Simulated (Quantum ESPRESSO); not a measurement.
# PtTe2: valence-band photoemission, part 4 of 16

Aim: the valence spectrum of PtTe2 from He I to hard X-rays, and which orbitals make each feature.

From the literature, measured:
- Band energy, type-II Dirac point, binding energy below Fermi level: 0.8 eV (ARPES (earlier work); rounded literature ARPES value quoted in the introduction). Quoted in “Topological Type-II Dirac Fermions Approaching the Fermi Level in a Transition Metal Dichalcogenide NiTe2”, 2018, arxiv:1808.07610.
- Band energy, type-II Dirac point, depth below the Fermi level: 0.8 eV (observed value quoted from earlier work; Rounded literature value quoted in passing; depth is relative to the Fermi level, so it depends on the doping of the cited sample.). Quoted in “Defect-induced helicity dependent terahertz emission in Dirac semimetal PtTe2 thin films”, 2024, pmc:10960839.
- Band energy, new 3D Dirac-like dispersion, seen near kz of D, relative to Fermi level: -1.4 eV (ARPES; flux-grown single crystal; Dirac-like feature marked by arrow in ARPES map; energy belongs to a kz near the bulk Dirac point D). “New three-dimensional dispersion in the type-II Dirac semimetals PtTe2 and PdTe2 revealed through Angle Resolved Photoemission Spectroscopy”, 2024, arxiv:2312.15371.

Quantum ESPRESSO 7.5; DFT, PBE, plane waves, ultrasoft GBRV pseudopotentials, scalar-relativistic (the session's first sound run).

So far. Step 2 (The base run: self-consistent run): The run ends at a pressure of 9.71 GPa, with forces up to 1.2 eV/Å. Step 4 (Projected DOS and spectra): At the Fermi level the DOS is 1.13 states/eV a cell, and on the broadened curves Te 5p holds 57 % of the total there.

The database entry behind the starting cell differs from later determinations by our own check (about 0.4 % short, ideal inner coordinate), so it need not match the best structure at ambient conditions.

## 5. The base run: bands

The bands are solved at chosen points on the fixed potential.

Contents of bands.in:

```
&control
  calculation = 'bands'
  prefix = 'pes'
  outdir = './tmp'
  pseudo_dir = './pp'
  verbosity = 'high'
/
&system
  ibrav = 0
  nat = 3
  ntyp = 2
  ecutwfc = 40.0
  ecutrho = 200.0
  occupations = 'smearing'
  nbnd = 24
  smearing = 'fd'
  degauss = 0.00147
/
&electrons
  conv_thr = 1.8e-08
  mixing_beta = 0.5
  electron_maxstep = 120
  diago_full_acc = .true.
/
ATOMIC_SPECIES
Pt 195.0840 pt_pbe_v1.4.uspp.F.UPF
Te 127.6000 te_pbe_v1.uspp.F.UPF
CELL_PARAMETERS angstrom
 4.010000000 0.000000000 0.000000000
 -2.005000000 3.472761869 0.000000000
 0.000000000 0.000000000 5.201000000
ATOMIC_POSITIONS crystal
Pt 0.000000000 0.000000000 0.000000000
Te 0.666666667 0.333333333 0.750000000
Te 0.333333333 0.666666667 0.250000000
K_POINTS crystal
93
 0.00000000 0.00000000 0.00000000 1
 0.05000000 0.00000000 0.00000000 1
 0.10000000 0.00000000 0.00000000 1
 0.15000000 0.00000000 0.00000000 1
 0.20000000 0.00000000 0.00000000 1
 0.25000000 0.00000000 0.00000000 1
 ! [... 85 more points ...]
 0.33333300 0.33333300 0.05000000 1
 0.33333300 0.33333300 0.00000000 1
```

On the command line:

```console
> OMP_NUM_THREADS=1 mpirun -n 4 pw.x -nk 4 -in bands.in > bands.out
```

The program printed:

```text
[banner, memory and clock lines left out]
Program PWSCF v.7.5 starts

          URL

     Atomic positions and unit cell read from directory:
     ./tmp/pes.save/

     Message from routine setup:
     using ibrav=0 with symmetry is DISCOURAGED, use correct ibrav instead

     G-vector sticks info

     bravais-lattice index     =            0
     lattice parameter (alat)  =       7.5778  a.u.
     unit-cell volume          =     488.7681 (a.u.)^3
     number of atoms/cell      =            3
     number of atomic types    =            2
     number of electrons       =        28.00
     number of Kohn-Sham states=           24
     kinetic-energy cutoff     =      40.0000  Ry
     charge density cutoff     =     200.0000  Ry
     Exchange-correlation= SLA  PW   PBE  PBE
                           (   1   4   3   4   0   0   0)

     celldm(1)=   7.577802  celldm(2)=   0.000000  celldm(3)=   0.000000
     celldm(4)=   0.000000  celldm(5)=   0.000000  celldm(6)=   0.000000

     crystal axes: (cart. coord. in units of alat)
               a(1) = (   1.000000   0.000000   0.000000 )
               a(2) = (  -0.500000   0.866025   0.000000 )
               a(3) = (   0.000000   0.000000   1.297007 )

     reciprocal axes: (cart. coord. in units 2 pi/alat)
               b(1) = (  1.000000  0.577350 -0.000000 )
               b(2) = (  0.000000  1.154701  0.000000 )
               b(3) = (  0.000000 -0.000000  0.771006 )

     PseudoPot. # 1 for Pt read from file:
     ./pp/pt_pbe_v1.4.uspp.F.UPF
     Pseudo is Ultrasoft + core correction, Zval = 16.0
     Generated by new atomic code, or converted to UPF format
     Using radial grid of  985 points,  6 beta functions with:
                l(1) =   0
                l(2) =   0
                l(3) =   1
                l(4) =   1
                l(5) =   2
                l(6) =   2
     Q(r) pseudized with  8 coefficients,  rinner =    1.300   1.300   1.300
                                                       1.300   1.300

     PseudoPot. # 2 for Te read from file:
     ./pp/te_pbe_v1.uspp.F.UPF
     Pseudo is Ultrasoft + core correction, Zval =  6.0
     Generated by new atomic code, or converted to UPF format
     Using radial grid of  891 points,  5 beta functions with:
                l(1) =   0
                l(2) =   0
                l(3) =   1
                l(4) =   1
                l(5) =   2
     Q(r) pseudized with  6 coefficients,  rinner =    1.800   1.800   1.800
                                                       1.800   1.800

     atomic species   valence    mass     pseudopotential
     Pt               16.00   195.08400     Pt( 1.00)
     Te                6.00   127.60000     Te( 1.00)

     12 Sym. Ops., with inversion, found

                                    s                        frac. trans.

      isym =  1     identity

 cryst.   s( 1) = (     1          0          0      )
                  (     0          1          0      )
                  (     0          0          1      )

 cart.    s( 1) = (  1.0000000  0.0000000  0.0000000 )
                  (  0.0000000  1.0000000  0.0000000 )
                  (  0.0000000  0.0000000  1.0000000 )

      isym =  2     180 deg rotation - cart. axis [1,0,0]

 cryst.   s( 2) = (     1          0          0      )
                  (    -1         -1          0      )
                  (     0          0         -1      )

 cart.    s( 2) = (  1.0000000  0.0000000  0.0000000 )
                  (  0.0000000 -1.0000000  0.0000000 )
                  (  0.0000000  0.0000000 -1.0000000 )

      isym =  3     120 deg rotation - cryst. axis [0,0,1]

 cryst.   s( 3) = (     0          1          0      )
                  (    -1         -1          0      )
                  (     0          0          1      )

 cart.    s( 3) = ( -0.5000000 -0.8660254  0.0000000 )
                  (  0.8660254 -0.5000000  0.0000000 )
                  (  0.0000000  0.0000000  1.0000000 )

      isym =  4     120 deg rotation - cryst. axis [0,0,-1]

 cryst.   s( 4) = (    -1         -1          0      )
                  (     1          0          0      )
                  (     0          0          1      )

 cart.    s( 4) = ( -0.5000000  0.8660254  0.0000000 )
                  ( -0.8660254 -0.5000000  0.0000000 )
                  (  0.0000000  0.0000000  1.0000000 )

      isym =  5     180 deg rotation - cryst. axis [0,1,0]

 cryst.   s( 5) = (    -1         -1          0      )
[...]
cart.    s( 5) = ( -0.5000000 -0.8660254  0.0000000 )
[...]
isym =  6     180 deg rotation - cryst. axis [1,1,0]

 cryst.   s( 6) = (     0          1          0      )
[...]
cart.    s( 6) = ( -0.5000000  0.8660254  0.0000000 )
[...]
isym =  7     inversion

 cryst.   s( 7) = (    -1          0          0      )
[...]
cart.    s( 7) = ( -1.0000000  0.0000000  0.0000000 )
[...]
isym =  8     inv. 180 deg rotation - cart. axis [1,0,0]

 cryst.   s( 8) = (    -1          0          0      )
[...]
cart.    s( 8) = ( -1.0000000  0.0000000  0.0000000 )
[...]
isym =  9     inv. 120 deg rotation - cryst. axis [0,0,1]

 cryst.   s( 9) = (     0         -1          0      )
[...]
cart.    s( 9) = (  0.5000000  0.8660254  0.0000000 )
[...]
isym = 10     inv. 120 deg rotation - cryst. axis [0,0,-1]

 cryst.   s(10) = (     1          1          0      )
[...]
cart.    s(10) = (  0.5000000 -0.8660254  0.0000000 )
[...]
isym = 11     inv. 180 deg rotation - cryst. axis [0,1,0]

 cryst.   s(11) = (     1          1          0      )
                  (     0         -1          0      )
                  (     0          0          1      )

 cart.    s(11) = (  0.5000000  0.8660254  0.0000000 )
                  (  0.8660254 -0.5000000  0.0000000 )
                  (  0.0000000  0.0000000  1.0000000 )

      isym = 12     inv. 180 deg rotation - cryst. axis [1,1,0]

 cryst.   s(12) = (     0         -1          0      )
                  (    -1          0          0      )
                  (     0          0          1      )

 cart.    s(12) = (  0.5000000 -0.8660254  0.0000000 )
                  ( -0.8660254 -0.5000000  0.0000000 )
                  (  0.0000000  0.0000000  1.0000000 )

   Cartesian axes

     site n.     atom                  positions (alat units)
         1        Pt     tau(   1) = (   0.0000000   0.0000000   0.0000000  )
         2        Te     tau(   2) = (   0.5000000   0.2886751   0.9727556  )
[...]
k(    5) = (   0.2000000   0.1154701   0.0000000), wk =   0.0215054
        k(    6) = (   0.2500000   0.1443376   0.0000000), wk =   0.0215054
        k(    7) = (   0.3000000   0.1732051   0.0000000), wk =   0.0215054
        k(    8) = (   0.3500000   0.2020726   0.0000000), wk =   0.0215054
        k(    9) = (   0.4000000   0.2309401   0.0000000), wk =   0.0215054
        k(   10) = (   0.4500000   0.2598076   0.0000000), wk =   0.0215054
        k(   11) = (   0.5000000   0.2886751   0.0000000), wk =   0.0215054
        k(   12) = (   0.4833333   0.3175426   0.0000000), wk =   0.0215054
        k(   13) = (   0.4666666   0.3464100   0.0000000), wk =   0.0215054
        k(   14) = (   0.4499999   0.3752775   0.0000000), wk =   0.0215054
        k(   15) = (   0.4333332   0.4041450   0.0000000), wk =   0.0215054
        k(   16) = (   0.4166665   0.4330124   0.0000000), wk =   0.0215054
[...]
cryst. coord.
[...]
k(   86) = (   0.3333330   0.3333330   0.3500000), wk =   0.0215054
        k(   87) = (   0.3333330   0.3333330   0.3000000), wk =   0.0215054
        k(   88) = (   0.3333330   0.3333330   0.2500000), wk =   0.0215054
        k(   89) = (   0.3333330   0.3333330   0.2000000), wk =   0.0215054
        k(   90) = (   0.3333330   0.3333330   0.1500000), wk =   0.0215054
        k(   91) = (   0.3333330   0.3333330   0.1000000), wk =   0.0215054
        k(   92) = (   0.3333330   0.3333330   0.0500000), wk =   0.0215054
        k(   93) = (   0.3333330   0.3333330   0.0000000), wk =   0.0215054

     Dense  grid:    23349 G-vectors     FFT dimensions: (  36,  36,  45)

     Smooth grid:    16671 G-vectors     FFT dimensions: (  32,  32,  40)

     Dynamical RAM for                 wfc:       0.76 MB

     Dynamical RAM for     wfc (w. buffer):       0.76 MB

     Dynamical RAM for           str. fact:       0.71 MB

     Dynamical RAM for           local pot:       0.00 MB

     Dynamical RAM for          nlocal pot:       1.40 MB

     Dynamical RAM for                qrad:       2.27 MB

     Dynamical RAM for          rho,v,vnew:       2.40 MB

     Dynamical RAM for           G-vectors:       1.46 MB

     Dynamical RAM for          h,s,v(r/c):       0.11 MB

     Dynamical RAM for          <psi|beta>:       0.02 MB

     Dynamical RAM for                 psi:       1.53 MB

     Dynamical RAM for                hpsi:       1.53 MB

     Dynamical RAM for                spsi:       1.53 MB

     Dynamical RAM for      wfcinit/wfcrot:       1.54 MB

     Dynamical RAM for           addusdens:      17.01 MB

     The potential is recalculated from file :
     ./tmp/pes.save/charge-density

     negative rho (up, down):  1.701E-01 0.000E+00
     Starting wfcs are   20 randomized atomic wfcs +    4 random wfcs

     Band Structure Calculation
     Davidson diagonalization with overlap

     Computing kpt #:     1  of    24 on this pool
     c_bands:  1 eigenvalues not converged

     Computing kpt #:     2  of    24 on this pool

     Computing kpt #:     3  of    24 on this pool

     Computing kpt #:     4  of    24 on this pool

     Computing kpt #:     5  of    24 on this pool

     Computing kpt #:     6  of    24 on this pool

     Computing kpt #:     7  of    24 on this pool

     Computing kpt #:     8  of    24 on this pool

     Computing kpt #:     9  of    24 on this pool

     Computing kpt #:    10  of    24 on this pool

     Computing kpt #:    11  of    24 on this pool

     Computing kpt #:    12  of    24 on this pool

     Computing kpt #:    13  of    24 on this pool

     Computing kpt #:    14  of    24 on this pool

     Computing kpt #:    15  of    24 on this pool

     Computing kpt #:    16  of    24 on this pool

     Computing kpt #:    17  of    24 on this pool

     Computing kpt #:    18  of    24 on this pool

     Computing kpt #:    19  of    24 on this pool

     Computing kpt #:    20  of    24 on this pool

     Computing kpt #:    21  of    24 on this pool

     Computing kpt #:    22  of    24 on this pool

     Computing kpt #:    23  of    24 on this pool

     Computing kpt #:    24  of    24 on this pool

     ethr =  6.43E-11,  avg # of iterations = 39.4

     End of band structure calculation

          k = 0.0000 0.0000 0.0000 (  2125 PWs)   bands (ev):

   -42.2918 -42.2918 -42.1654  -2.9396   0.6181   4.4860   5.2726   5.2726
     7.3776   7.3776   8.6740  10.7902  10.7902  12.5475  12.5475  12.7353
    14.0568  15.8238  17.2606  17.2606  21.1573  21.5274  21.5274  21.5290

          k = 0.0500 0.0289 0.0000 (  2121 PWs)   bands (ev):

   -42.2919 -42.2918 -42.1654  -2.9109   0.6001   4.5168   5.2893   5.2962
     7.3552   7.3638   8.6415  10.5869  10.7084  12.3022  12.6075  12.8077
    14.3436  15.9751  17.1698  17.3379  20.7024  20.8561  21.3468  21.4878

          k = 0.1000 0.0577 0.0000 (  2107 PWs)   bands (ev):

   -42.2923 -42.2919 -42.1653  -2.8256   0.5476   4.6081   5.3385   5.3648
     7.2837   7.3256   8.5341  10.1207  10.4913  11.8768  12.7626  12.8950
    14.8880  16.2312  17.1687  17.5532  19.8663  20.2600  20.6878  21.8327

          k = 0.1500 0.0866 0.0000 (  2095 PWs)   bands (ev):

   -42.2928 -42.2920 -42.1652  -2.6857   0.4649   4.7559   5.4172   5.4722
     7.1432   7.2719   8.3336   9.6425  10.1899  11.4012  12.9656  12.9686
    15.2552  16.3138  17.7451  17.8444  19.1541  19.7913  20.0007  22.2051

          k = 0.2000 0.1155 0.0000 (  2091 PWs)   bands (ev):

   -42.2935 -42.2922 -42.1650  -2.4950   0.3574   4.9512   5.5200   5.6060
     6.8954   7.2159   8.0797   9.2933   9.8434  10.9016  12.9548  13.1929
    15.1759  16.7054  18.0528  18.4049  18.6394  19.5910  19.6504  22.4473

          k = 0.2500 0.1443 0.0000 (  2091 PWs)   bands (ev):

   -42.2943 -42.2924 -42.1649  -2.2593   0.2296   5.1689   5.6380   5.7336
[...]
k = 0.3000 0.1732 0.0000 (  2091 PWs)   bands (ev):

[...]
k = 0.3500 0.2021 0.0000 (  2081 PWs)   bands (ev):

[...]
k = 0.4000 0.2309 0.0000 (  2070 PWs)   bands (ev):

[...]
k = 0.4500 0.2598 0.0000 (  2074 PWs)   bands (ev):

[...]
k = 0.5000 0.2887 0.0000 (  2062 PWs)   bands (ev):

[...]
k = 0.4833 0.3175 0.0000 (  2070 PWs)   bands (ev):

[...]
k = 0.4667 0.3464 0.0000 (  2066 PWs)   bands (ev):

[...]
k = 0.4500 0.3753 0.0000 (  2074 PWs)   bands (ev):

[...]
k = 0.4333 0.4041 0.0000 (  2082 PWs)   bands (ev):

[...]
k = 0.4167 0.4330 0.0000 (  2074 PWs)   bands (ev):

[...]
k = 0.3333 0.5773 0.2699 (  2088 PWs)   bands (ev):

[...]
k = 0.3333 0.5773 0.2313 (  2082 PWs)   bands (ev):

[...]
k = 0.3333 0.5773 0.1928 (  2079 PWs)   bands (ev):

[...]
k = 0.3333 0.5773 0.1542 (  2079 PWs)   bands (ev):

[...]
k = 0.3333 0.5773 0.1157 (  2067 PWs)   bands (ev):

[...]
k = 0.3333 0.5773 0.0771 (  2073 PWs)   bands (ev):

[...]
6.8825   6.8825   7.5189   9.0143   9.2413   9.2413  11.5084  11.5084
    14.4932  17.8228  19.0433  19.0433  20.8765  21.9153  21.9153  24.5189

          k = 0.3333 0.5773 0.0386 (  2070 PWs)   bands (ev):

   -42.2953 -42.2953 -42.1644  -0.5924  -0.5924   4.4392   5.6205   5.6205
     6.8529   6.8529   7.5189   9.1571   9.3313   9.3313  11.3203  11.3203
    14.2792  17.7964  19.0262  19.0262  21.0218  22.2386  22.2386  24.4012

          k = 0.3333 0.5773 0.0000 (  2082 PWs)   bands (ev):

   -42.2953 -42.2953 -42.1644  -0.5942  -0.5942   4.4278   5.6378   5.6378
     6.8422   6.8422   7.5188   9.2081   9.3660   9.3660  11.2524  11.2524
    14.2043  17.7876  19.0197  19.0197  21.0747  22.3699  22.3700  24.3217

     XML data file, pseudopotentials, collected wavefunctions

                                        0.00s GPU  (    1129 calls)
```

The job ended after 15 s (4 MPI ranks of Arm Neoverse V1, shared host; 60 s of CPU time).

Electronic bands along the path, in eV, zero at the Fermi level; # counts the bands kept:

```tsv
point	#8	#9	#10	#11	#12	#13	#14	#15
Γ	-2.68	-0.57	-0.57	1.19	1.19	1.38	2.70	4.46
halfway	-3.47	-2.31	-1.88	-0.96	1.44	2.06	3.65	5.83
M	-3.61	-3.54	-3.45	-2.87	0.27	2.67	3.70	5.30
halfway	-3.66	-2.99	-2.85	-1.76	0.05	1.19	3.28	5.14
K	-3.84	-2.15	-1.99	-1.99	-0.11	-0.11	2.85	6.43
halfway	-3.61	-2.57	-2.44	-0.07	0.73	1.66	3.84	5.27
Γ	-2.68	-0.57	-0.57	1.19	1.19	1.38	2.70	4.46
halfway	-2.60	-0.88	-0.88	0.12	1.74	1.74	3.16	5.32
A	-2.29	-1.31	-1.12	-1.12	2.35	2.35	4.08	4.96
halfway	-3.31	-1.58	-1.37	-0.94	0.81	0.90	3.47	5.21
L	-3.59	-3.31	-2.69	-0.77	0.65	1.45	4.32	4.33
halfway	-3.66	-3.61	-2.64	-2.06	1.71	2.27	4.74	5.31
H	-4.08	-3.67	-2.75	-2.75	2.49	2.49	5.95	6.78
halfway	-3.43	-1.88	-1.72	-1.23	0.37	1.64	4.57	5.10
A	-2.29	-1.31	-1.12	-1.12	2.35	2.35	4.08	4.96
jump to L	-3.59	-3.31	-2.69	-0.77	0.65	1.45	4.32	4.33
halfway	-3.60	-3.40	-3.13	-1.78	1.37	1.53	3.24	4.21
M	-3.61	-3.54	-3.45	-2.87	0.27	2.67	3.70	5.30
jump to H	-4.08	-3.67	-2.75	-2.75	2.49	2.49	5.95	6.78
halfway	-3.85	-3.06	-2.47	-2.47	1.13	1.13	4.33	6.66
K	-3.84	-2.15	-1.99	-1.99	-0.11	-0.11	2.85	6.43
```

Of the bands kept, 3 cross the Fermi level on this path.

(Part 4 of 16 ends here.)

[Logs are printed without paths, hosts, clocks, repeated set-up lines and the standing remarks that a program may print on its own settings, such as how far it seeks lower states.]

[Hosts, paths, dates, database ids (printed as entryN), source tags and the programs' standing remarks are cut or masked in the printed files.]

[Maps of the electrostatic potential energy from the unnamed code leave out the sawtooth potential of an applied field or a dipole correction, so their vacuum need not be flat; work functions include it.]

[Peak lists hold at most the 14 tallest peaks of each spectrum; further lines can be left out.]
